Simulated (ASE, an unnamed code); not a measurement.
**What do other settings change for ScS/YS superlattice along [001] (96 atoms)?**

The cell holds 96 atoms: 8 Sc, 48 S and 40 Y. Its edges and angles: a = 7.306 Å, b = 7.306 Å, c = 33.796 Å, α = 90.0°, β = 90.0°, γ = 90.0°. It derives from ScS and YS. Rock-salt lattice with in-plane constant 5.166 Å; 1 period of ScS and 5 of YS along [001], 2 x 2 in-plane cells; the two parts stretched along z by 1.0 and 1.1084; no plane holds both Sc and Y; not relaxed, displaced by a Gaussian of 0.02 Å. Regions: ScS, 16 atoms (8 Sc and 8 S); YS, 80 atoms (40 Y and 40 S).

Geometry: as built.

Reference run: Kohn-Sham DFT, PBE, PAW (set soft_2), plane waves (unnamed code), cutoff 420 eV, k-mesh 2×2×1, gaussian smearing of 0.025 eV.

| Property | Result |
| --- | --- |
| r.m.s. force component | 0.3475 eV/Å |
| pressure | 13.7 GPa |
| spacing of highest filled and lowest empty level | 0.0015 eV |
| SCF cycles | 8 |
| time | 3.6 min on 4 threads of Arm Neoverse V2, shared host |

The database entry behind the starting cell differs from later determinations by our own check (about 0.5 % short, Sc-poor sample), so it need not match the best structure at ambient conditions.

**Question.** The same geometry is run again with each of these changes. How far do the results move, and how long does each run take?
- dispersion D4
- cutoff 250 eV
- cutoff 300 eV
- Γ point alone

Differences are against the plane-wave reference (Kohn-Sham DFT, PBE, PAW (set soft_2), plane waves), whose r.m.s. force component is 0.347 eV/Å. Energies are set beside the reference only for runs with its functional, potentials and electron count. The program adds a Pulay correction for the finite basis to its stress, so pressure follows the cutoff otherwise than in a code without one. Times are for 4 threads of Arm Neoverse V2, shared host. The reference's time includes grids, which some other runs skip.

```csv
run,"Δ force, r.m.s. (meV/Å)",share of r.m.s. force (%),Δ energy (meV/atom),Δ pressure (GPa),cycles,time,host memory (GiB)
reference,-,-,-,-,8,3.6 min,6.1
dispersion D4,3.02,0.869,-,-3.40,8,3.5 min,6.1
cutoff 250 eV,6.64,1.91,92.0,0.0175,10,1.8 min,5.0
cutoff 300 eV,0.852,0.245,10.2,0.0337,9,2.3 min,5.7
Γ point alone,101,29.1,-119,0.136,12,39 s,2.7
```

The change to dispersion D4 moves the forces by 3.0 meV/Å r.m.s. (0.87 %). Among numerical settings the force difference runs from 0.85 meV/Å (cutoff 300 eV) to 101 meV/Å (Γ point alone). 

[Logs are printed without paths, hosts, clocks, repeated set-up lines and the standing remarks that a program may print on its own settings, such as how far it seeks lower states.]

[Hosts, paths, dates, database ids (printed as entryN), source tags and the programs' standing remarks are cut or masked in the printed files.]
